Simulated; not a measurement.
# Be3N2 (P-3m1): phonon inputs changed, part 2 of 3

Which inputs matter for the phonons of Be3N2 (P-3m1), and which break the run?

DFT PBEsol, scalar-relativistic, plane waves, PAW.

So far. Step 2 (Linear response at the zone centre): Before it was imposed, the acoustic sum rule was missed by 4.2e-4 eV/Å² and the charge sum rule by 9.9e-6 e. Small misses are needed for a sound result but don't prove that mesh and cutoff are converged. The lowest optical mode is imaginary, 90.3i cm⁻¹, so the energy falls along it.

### Step 3. Response at finite wavevector

Stability and thermal properties need the whole zone. Linear response on a 4×4×4 q mesh gives force constants as far as a supercell of that size would, and the tensors from the zone-centre run are typed in so that the long-range dipole term is interpolated apart.

input.yaml

```yaml
crystal:
  lattice:
    - [2.8050806161, 0.0, 0.0]
    - [-1.4025403081, 2.4292710732, 0.0]
    - [0.0, 0.0, 4.6328422625]
  atoms:
    - { symbol: Be, position: [0.0, 0.0, 0.0] }
    - { symbol: Be, position: [0.6666666667, 0.3333333333, 0.6490792928] }
    - { symbol: Be, position: [0.3333333333, 0.6666666667, 0.3509207072] }
    - { symbol: "N", position: [0.3333333333, 0.6666666667, 0.7476525402] }
    - { symbol: "N", position: [0.6666666667, 0.3333333333, 0.2523474598] }
kpoints:
  mp_grid: { grid: [12, 12, 8] }
hamiltonian:
  xc: pbesol
scf:
  occupations: { method: fixed }
output:
  eigenvalues: true
phonons:
  method: dfpt
  qmesh: [4, 4, 4]
  temperatures: { t_max: 1000, t_step: 50 }
  qpath:
    path:
      - [[0.0, 0.0, 0.0], [0.5, 0.0, 0.0], [0.33333333, 0.33333333, 0.0], [0.0, 0.0, 0.0], [0.0, 0.0, 0.5], [0.5, 0.0, 0.5], [0.33333333, 0.33333333, 0.5], [0.0, 0.0, 0.5]]
      - [[0.5, 0.0, 0.5], [0.5, 0.0, 0.0]]
      - [[0.33333333, 0.33333333, 0.5], [0.33333333, 0.33333333, 0.0]]
    npoints: 10
  non_analytic_term:
    high_frequency_dielectric_tensor: [[5.0152, 0.0, 0.0], [0.0, 5.0152, 0.0], [0.0, 0.0, 5.6089]]
    born_effective_charges:
      - { species: Be, tensor: [[2.2979, 0.0, 0.0], [0.0, 2.2979, 0.0], [0.0, 0.0, 2.5048]] }
      - { species: Be, tensor: [[1.5949, 0.0, 0.0], [0.0, 1.5949, 0.0], [0.0, 0.0, 1.6507]] }
      - { species: Be, tensor: [[1.5949, 0.0, 0.0], [0.0, 1.5949, 0.0], [0.0, 0.0, 1.6507]] }
      - { species: "N", tensor: [[-2.7439, 0.0, 0.0], [0.0, -2.7439, 0.0], [0.0, 0.0, -2.9031]] }
      - { species: "N", tensor: [[-2.7439, 0.0, 0.0], [0.0, -2.7439, 0.0], [0.0, 0.0, -2.9031]] }
    source: "zone-centre run at this cell"
```

The run is started by

```
> dft run input.yaml --threads 4 --pin off --max-ram 7168MiB --backend cpu --events-out ev --progress --plain --runs-dir out
```

Numbers of over 12 decimals in the logs are rounded to 6 here.

Log:

```text
Warning: phonons: the dynamical matrix that this run interpolates holds no multipole term above the dipole-dipole one, and a site of this crystal is no centre of inversion, so its interpolated transverse optical and acoustic branches and sound speeds can stay off near Gamma, and the density of states and the thermodynamics with them. What a run solves at a wave vector of phonons.qpoints, Gamma apart, where the deck admits one, is free of this, and under fd what a larger phonons.supercell samples
[...]
Crystal: 5 atoms, lattice volume = 31.570 Å³
Basis set: ecut = 420 eV, 627 PW (Γ), exchange–correlation on 40×40×64 points (8 copies of the dense FFT grid, shifted against one another)
Bands: 13, of which v1, the nominal top of the filled ones, is band 8 counted from 1 (7 counted from 0)
Symmetry: 12 space group operations
k-points: 131 of 1152
[...]
SCF iter   1: F=—  HF=-1032.815977 eV  |F-HF|=—  |Δ(HF+E_count)|=         —  Δρ=1.02e-2  dr2=3.33e-2  ethr=1.77e-3  ⟨swp⟩=5.0  Hψ=9218  notcnv=0  defer=363
[...]
SCF iter   8: F=-1032.805926 eV  HF=-1032.805926 eV  |F-HF|=4.55e-13  |Δ(HF+E_count)|=  1.75e-11  Δρ=3.38e-8  dr2=1.80e-13  ethr=1.00e-12  ⟨swp⟩=9.4  Hψ=8500  notcnv=0
SCF 1 converged in 8 iterations: F = -1032.805926 eV  dr2 = 1.80e-13
[...]
NSCF: frozen V_eff on 131 k-points
[...]
DFPT response loops at q = (0, 0, 0) (fractional): preconditioner auto → none (the input reference at scf.mixing.eps_inf says where Resta's filter doesn't serve); β = 0.50; Broyden in place of MSR1
[...]
SCF converged after 8 iterations
Free energy (F): -1032.805926 eV
[...]
Internal energy: -1032.805926 eV  (E = F + TS)
E sigma→0 (E₀):  -1032.805926 eV
Fermi energy:    9.356234 eV
[...]
--- Band table (eV; the first three rows and the last of 131) ---
  k-point 0: bands = [... 4 lower, 7.8405, 8.9861, 8.9861, 9.3146, 15.8580, 16.5296, 17.6917, 17.6917, ... 1 higher]
  k-point 1: bands = [... 4 lower, 7.8687, 8.8727, 8.9619, 8.9619, 16.0529, 16.5640, 17.6191, 17.6191, ... 1 higher]
  k-point 2: bands = [... 4 lower, 7.9437, 7.9437, 8.8957, 8.8957, 16.1336, 17.0379, 17.4628, 17.4628, ... 1 higher]
  k-point 130: bands = [... 4 lower, 3.0593, 3.4788, 7.8513, 7.8513, 15.9034, 15.9034, 16.8587, 18.7373, ... 1 higher]
--- Phonons (Γ-DFPT): 6 representative perturbations + reference (Σ response iterations 17) ---
  ASR residual: 3.354e-4 → 0.000e0 eV/Å²; symmetrization residual: 7.961e-7 eV/Å²
  ASR residual per site (eV/Å²): 1.45e-5 3.35e-4 3.35e-4 3.25e-5 3.25e-5
[...]
--- Phonons (arbitrary-q DFPT): 13 irreducible q on the 4×4×4 mesh ---
  q = [0.0000, 0.0000, 0.0000] (star 1, of the zone-centre solve; hermiticity 1.00e-7, symmetrization 1.94e-11): -90.30 -90.30 -0.00 -0.00 0.00 267.02 413.93 413.93 586.37 773.65 799.82 809.06 809.06 817.56 817.56
  q = [0.0000, 0.0000, 0.2500] (star 2, 6 solved perturbations in 2616 linear systems a pass and spin channel, the states on 624 of 1152 k-point pairs; hermiticity 4.75e-8, symmetrization 2.43e-10): -76.68 -76.68 103.59 103.59 216.15 406.57 406.57 537.88 751.25 808.09 808.09 817.56 817.56 818.46 887.36
[...]
q = [0.0000, 0.2500, 0.0000] (star 6, 9 solved perturbations on 624 of 1152 k-point pairs; hermiticity 2.43e-8, symmetrization 2.49e-11): -72.22 114.42 238.26 304.05 369.71 452.35 505.33 552.11 578.50 659.77 742.62 782.74 817.48 914.48 1051.90
[...]
sum rule: each row above includes the acoustic sum rule's correction from the zone centre's row sums; it moved no ω² by more than (3.18 cm⁻¹)²
  mesh force constants: q→R imaginary residual 1.55e-18; ASR residual 3.354e-4 → 0.000e0 eV/Å²; symmetrization residual 2.132e-14 eV/Å²
  interpolated dispersion: 94 rows × 15 modes
  density of states and harmonic sums: on the 28×28×16 q-mesh, interpolated from the force constants of a 4×4×4 supercell (with the dipole–dipole term of supplied tensors)
  largest difference from the sums on the solved wave vectors: F 2.19e-2 eV, S 3.20e-5 and C_V 9.76e-6 eV/K
  zero-point energy: 0.513269 eV/cell   skipped modes (ω ≤ 0): 1316, of them read as no rigid motion or as one in doubt: 1313 (1.088e0 modes/cell left out, lowest -213.87 cm⁻¹)   left out of the sums: 7.25e-2 of the cell's modes: C_V's classical limit lies that fraction below 3 k_B per atom; for a crystal, a wire or a layer, F and S can be off by more, and a phonons.interpolated_qmesh denser along its periods is the remedy for the sampling
```

Run time: 7.4 min. Hardware: 4 threads of Arm Neoverse V1, shared host; peak memory 1.4 GiB.

Numbers from this step:

```yaml
sum_rule_residual_before_enforcement: 3.35e-4 eV/Å²
lowest_frequency_on_the_path: -213.9 cm⁻¹
highest_frequency_on_the_path_or_at_a_solved_wavevector: 1090 cm⁻¹
lowest_mode_on_the_q_mesh_acoustic_modes_at_gamma_apart: -213.9 cm⁻¹
```

Frequencies (cm⁻¹) solved at each irreducible wavevector; negative means imaginary. Frequencies by wavevector, by row:

```tsv
q in reciprocal lattice units	star	mode 1	mode 2	mode 3	mode 4	mode 13	mode 14	mode 15
0 0 0	1	-90.3	-90.3	0	0	809.1	817.6	817.6
0 0 0.25	2	-76.7	-76.7	103.6	103.6	817.6	818.5	887.4
0 0 -0.5	1	-68.6	-68.6	153.7	153.7	817.5	837.1	882.9
0 0.25 0	6	-72.2	114.4	238.3	304.1	817.5	914.5	1052
0 0.25 0.25	6	-156.3	-62.1	259.1	303.1	816.2	914.8	1059
0 0.25 -0.5	6	-206.8	-43	300	366.9	813.3	954.5	1021
0 0.25 -0.25	6	-182.9	182.7	273.2	323.6	814.7	962.3	1007
0 -0.5 0	3	79.3	142.7	308.1	318.3	817.5	929.6	943.6
0 -0.5 0.25	6	-161.8	96	291.7	381.8	813.6	894.3	1003
0 -0.5 -0.5	3	-213.9	-39.5	270.9	436.3	808.9	884.5	1036
0.25 0.25 0	6	-144.8	63.1	249.8	436.9	845.8	870.3	957.8
0.25 0.25 0.25	12	-89.7	146.9	207.6	411.6	838.9	906	961.5
0.25 0.25 -0.5	6	70.2	140.9	220.7	408.6	833.3	949.1	951
```

Symmetry leaves 13 wavevectors to solve. The lowest mode among them, the acoustic zeros apart, lies at q = (0, -0.5, -0.5) and is imaginary, 213.9i cm⁻¹, so the energy falls along it.

### Step 4. Test: a supercell key

The change under test: a supercell key. Against the base run the input also has no typed dielectric and Born tensors, no q mesh and a cap on SCF iterations.

input.yaml, the sections that differ from step 3:

```yaml
scf:
  occupations: { method: fixed }
  max_iter: 80
phonons:
  method: dfpt
  supercell: [2, 2, 2]
# crystal, kpoints, hamiltonian, output: as in step 3
```

Log:

```text
Error: invalid value for `phonons.supercell`: set with method: dfpt — a finite-displacement knob: the key is read under method: fd alone, which displaces atoms in that supercell; dfpt displaces nothing. How far the force constants reach is set under fd by supercell's repeats or qmesh's divisions, and under dfpt by the divisions of qmesh, the mesh of wave vectors that it solves, the costly one; without qmesh dfpt forms no density of states and no thermodynamic sums. Remove supercell
```

Run time: 0.02 s. Hardware: 4 threads; peak memory 0.031 GiB.

The program refused the input before any cycle.

The program's message: “Error: invalid value for `phonons.supercell`: set with method: dfpt — a finite-displacement knob: the key is read under method: fd alone, which displaces atoms in that supercell; dfpt displaces nothin …”

The fault put into the input: a supercell asked of linear response.

### Step 5. Test: cold smearing 0.2 eV

The change under test: cold smearing 0.2 eV. Smearing changes how the states near the Fermi level or the gap screen a displacement. Against the base run the input also has a 2×2×2 q mesh and no typed dielectric and Born tensors.

input.yaml, the sections that differ from step 4:

```yaml
scf:
  occupations: { method: cold, width: 0.2 }
phonons:
  method: dfpt
  qmesh: [2, 2, 2]
  temperatures: { t_max: 1000, t_step: 50 }
  qpath:
    path:
      - [[0.0, 0.0, 0.0], [0.5, 0.0, 0.0], [0.33333333, 0.33333333, 0.0], [0.0, 0.0, 0.0], [0.0, 0.0, 0.5], [0.5, 0.0, 0.5], [0.33333333, 0.33333333, 0.5], [0.0, 0.0, 0.5]]
      - [[0.5, 0.0, 0.5], [0.5, 0.0, 0.0]]
      - [[0.33333333, 0.33333333, 0.5], [0.33333333, 0.33333333, 0.0]]
    npoints: 10
# crystal, kpoints, hamiltonian, output: as in step 4
```

Log:

```text
[...]
Crystal: 5 atoms, lattice volume = 31.570 Å³
Basis set: ecut = 420 eV, 627 PW (Γ), exchange–correlation on 40×40×64 points (8 copies of the dense FFT grid, shifted against one another)
Bands: 13, of which v1, the nominal top of the filled ones, is band 8 counted from 1 (7 counted from 0)
Symmetry: 12 space group operations
k-points: 131 of 1152
[...]
SCF iter   1: F=—  HF=-1032.816009 eV  |F-HF|=—  |Δ(HF+E_count)|=         —  Δρ=1.02e-2  dr2=3.30e-2  ethr=1.77e-3  ⟨swp⟩=5.1  Hψ=9868  notcnv=0
[...]
SCF iter   8: F=-1032.805926 eV  HF=-1032.805926 eV  |F-HF|=2.27e-13  |Δ(HF+E_count)|=  6.37e-12  S|Δr|=    0.00e0  Δρ=3.68e-8  dr2=2.08e-13  ethr=1.00e-12  ⟨swp⟩=8.0  Hψ=7363  notcnv=0
SCF 1 converged in 8 iterations: F = -1032.805926 eV  dr2 = 2.08e-13
[...]
iter 1 solved again at ethr=5.35e-8 eV; its pass at ethr=3.10e-3 eV (dr2=8.56e-6 eV) is discarded
SCF iter   1: F=—  HF=-1032.805926 eV  |F-HF|=—  |Δ(HF+E_count)|=         —  Δρ=2.30e-7  dr2=1.23e-11  ethr=5.35e-8  ⟨swp⟩=3.0  Hψ=14700  notcnv=0
eigensolver tolerance schedule: the retry pair's looser diagonalisation over-reported the residual by 693875.33 of it (diagonalisation noise at an unbounded share of the residual, at the tolerance the schedule requests for it); recorded, not acted on — ethr = c·dr2/N_el stays at c = 1.0e-1
[...]
SCF iter   2: F=—  HF=-1032.805926 eV  |F-HF|=—  |Δ(HF+E_count)|=   4.25e-8  S|Δr|=    0.00e0  Δρ=1.80e-7  dr2=9.12e-12  ethr=1.00e-12  ⟨swp⟩=2.1  Hψ=6293  notcnv=0
SCF iter   3: F=-1032.805926 eV  HF=-1032.805926 eV  |F-HF|=1.36e-12  |Δ(HF+E_count)|=  1.82e-12  S|Δr|=    0.00e0  Δρ=9.06e-8  dr2=1.89e-12  ethr=1.00e-12  ⟨swp⟩=1.0  Hψ=3930  notcnv=0
SCF 2 converged in 3 iterations: F = -1032.805926 eV  dr2 = 1.89e-12
k-points: 320 of 1152 (irreducible under 2 space group operations, time reversal used)
[...]
SCF iter   3: F=-1032.805926 eV  HF=-1032.805926 eV  |F-HF|=1.36e-12  |Δ(HF+E_count)|=  4.55e-13  Δρ=1.03e-7  dr2=2.02e-12  ethr=1.00e-12  ⟨swp⟩=1.0  Hψ=9280  notcnv=0
SCF 3 converged in 3 iterations: F = -1032.805926 eV  dr2 = 2.02e-12
[...]
SCF converged after 8 iterations
Stability not checked: this state was not tested for a lower state beside it, because cold or Methfessel-Paxton smearing, or corrected tetrahedra, fill the levels in a way that the test cannot read (fill_not_monotonic; see scf.lower_state_search)
Free energy (F): -1032.805926 eV
[...]
Internal energy: -1032.805926 eV  (E = F + TS)
E sigma→0 (E₀):  -1032.805926 eV
Fermi energy:    11.609657 eV
Step filling:    the computed levels leave a gap of 4.2240 eV = 21.1 smearing widths at the electron count; against every level under it full and every level over it empty, smearing changes F+E_penalty+E_count by +6.48e-53 meV and its σ→0 estimate by -1.37e-49 meV
[...]
--- Band table (eV; the first three rows and the last of 131) ---
  k-point 0: bands = [... 4 lower, 7.8404, 8.9861, 8.9861, 9.3146, 15.8580, 16.5296, 17.6917, 17.6917, ... 1 higher]
  k-point 1: bands = [... 4 lower, 7.8687, 8.8727, 8.9619, 8.9619, 16.0529, 16.5640, 17.6191, 17.6191, ... 1 higher]
  k-point 2: bands = [... 4 lower, 7.9437, 7.9437, 8.8957, 8.8957, 16.1336, 17.0379, 17.4628, 17.4628, ... 1 higher]
  k-point 130: bands = [... 4 lower, 3.0593, 3.4788, 7.8512, 7.8512, 15.9034, 15.9034, 16.8587, 18.7373, ... 1 higher]
[...]
ASR residual: 3.350e-4 → 0.000e0 eV/Å²; symmetrization residual: 7.970e-7 eV/Å²
  ASR residual per site (eV/Å²): 1.21e-5 3.35e-4 3.35e-4 8.01e-5 8.01e-5
[...]
Unit cell's response to a homogeneous field, on a k mesh of 12×12×8: 2 representative field directions (Σ response iterations 14)
  ε∞ (high-frequency dielectric tensor):
        5.015203     0.000000     0.000000
        0.000000     5.015203    -0.000000
        0.000000    -0.000000     5.608922
  ε⁰ (static dielectric tensor): not given — the deck does not say what the cell's rigid motions are, and on a molecule in a box or a wire the rigid rotations would enter the sum over the modes at Γ. For a crystal or a slab, whose only rigid motions are the translations, set phonons.rigid_motions: translations.
  Born effective charges Z* (e; rows j = field, columns β = displacement):
    site 0:
         2.29793    0.00000    0.00000
         0.00000    2.29793   -0.00000
         0.00000   -0.00000    2.50481
    site 1:
         1.59491    0.00000    0.00000
         0.00000    1.59491   -0.00000
         0.00000   -0.00000    1.65066
    site 2:
         1.59491    0.00000    0.00000
         0.00000    1.59491   -0.00000
         0.00000   -0.00000    1.65066
    site 3:
        -2.74387   -0.00000   -0.00000
        -0.00000   -2.74387    0.00000
        -0.00000    0.00000   -2.90306
    site 4:
        -2.74387   -0.00000   -0.00000
        -0.00000   -2.74387    0.00000
        -0.00000    0.00000   -2.90306
  Z* charge neutrality: 1.095e-5 e pre-enforcement
[...]
optical modes at Γ without the LO–TO term, one row a degenerate level:
      ω (cm⁻¹)  modes    IR ((D/Å)²/amu)
        -90.30      2            42.4101
        267.02      1            57.2073
        413.93      2             0.0000
        586.37      1             0.0000
        773.65      1             0.0000
        799.82      1             0.5667
        809.06      2            60.2756
        817.56      2             0.0000
  optical modes at Γ + LO–TO along q̂ = [1.0000, 0.0000, 0.0000]:
      ω (cm⁻¹)  modes    IR ((D/Å)²/amu)
        -90.30      1            21.2051
        267.02      1            57.2073
        387.45      1             5.7110
        413.93      2             0.0000
        586.37      1             0.0000
        773.65      1             0.0000
        799.82      1             0.5667
        809.06      1            30.1378
        817.56      2             0.0000
       1089.93      1            45.6318
  optical modes at Γ + LO–TO along q̂ = [0.0000, 1.0000, 0.0000]:
      ω (cm⁻¹)  modes    IR ((D/Å)²/amu)
        -90.30      1            21.2051
        267.02      1            57.2073
        387.45      1             5.7110
        413.93      2             0.0000
        586.37      1             0.0000
        773.65      1             0.0000
        799.82      1             0.5667
        809.06      1            30.1378
        817.56      2             0.0000
       1089.93      1            45.6318
  optical modes at Γ + LO–TO along q̂ = [0.0000, 0.0000, 1.0000]:
      ω (cm⁻¹)  modes    IR ((D/Å)²/amu)
        -90.30      2            42.4101
        413.93      2             0.0000
        586.37      1             0.0000
        773.65      1             0.0000
        783.80      1             6.4205
        809.06      2            60.2756
        817.56      2             0.0000
        890.27      1            51.3535
--- Phonons (arbitrary-q DFPT): 4 irreducible q on the 2×2×2 mesh ---
[...]
interpolated dispersion: 94 rows × 15 modes
[...]
```

Elapsed: 78 s, on 4 threads; peak memory 0.83 GiB.

Numbers from this step:

```yaml
miss_of_the_charge_sum_rule: 1.09e-5 e
lowest_frequency_on_the_path: -214.8 cm⁻¹
```

Frequencies (cm⁻¹) solved at each irreducible wavevector; negative means imaginary. Frequencies by wavevector, by row:

```tsv
q in reciprocal lattice units	star	mode 1	mode 2	mode 3	mode 4	mode 13	mode 14	mode 15
0 0 0	1	-90.3	-90.3	0	0	809.1	817.6	817.6
0 0 -0.5	1	-68.6	-68.6	153.7	153.7	817.5	837.1	882.9
0 -0.5 0	3	79.3	142.7	308.1	318.3	817.5	929.6	943.6
0 -0.5 -0.5	3	-213.9	-39.5	270.9	436.3	808.9	884.5	1036
```

Without the LO-TO term. Patterns of degenerate modes are one choice out of their space. The modes at Γ (shares of kinetic energy by element, %) (negative means imaginary):

```tsv
mode	frequency (cm⁻¹)	symmetry	Be %	N %
1	-90.3	Eu	86	14
2	-90.3	Eu	86	14
3	0.0	acoustic	49	51
4	0.0	acoustic	49	51
5	0.0	acoustic	49	51
6	267.0	A2u	54	46
7	413.9	Eg	26	74
8	413.9	Eg	26	74
9	586.4	A1g	58	42
10	773.6	A1g	42	58
11	799.8	A2u	97	3
12	809.1	Eu	65	35
13	809.1	Eu	65	35
14	817.6	Eg	74	26
15	817.6	Eg	74	26
```

With cold smearing 0.2 eV the modes at Γ move by less than 0.1 cm⁻¹. The gap is many times the width, so the smearing changes the occupations by next to nothing.

(Continued in part 3 of 3.)

[Logs are printed without paths, hosts, clocks, repeated set-up lines and the standing remarks that a program may print on its own settings, such as how far it seeks lower states.]

[Hosts, paths, dates, database ids (printed as entryN), source tags and the programs' standing remarks are cut or masked in the printed files.]
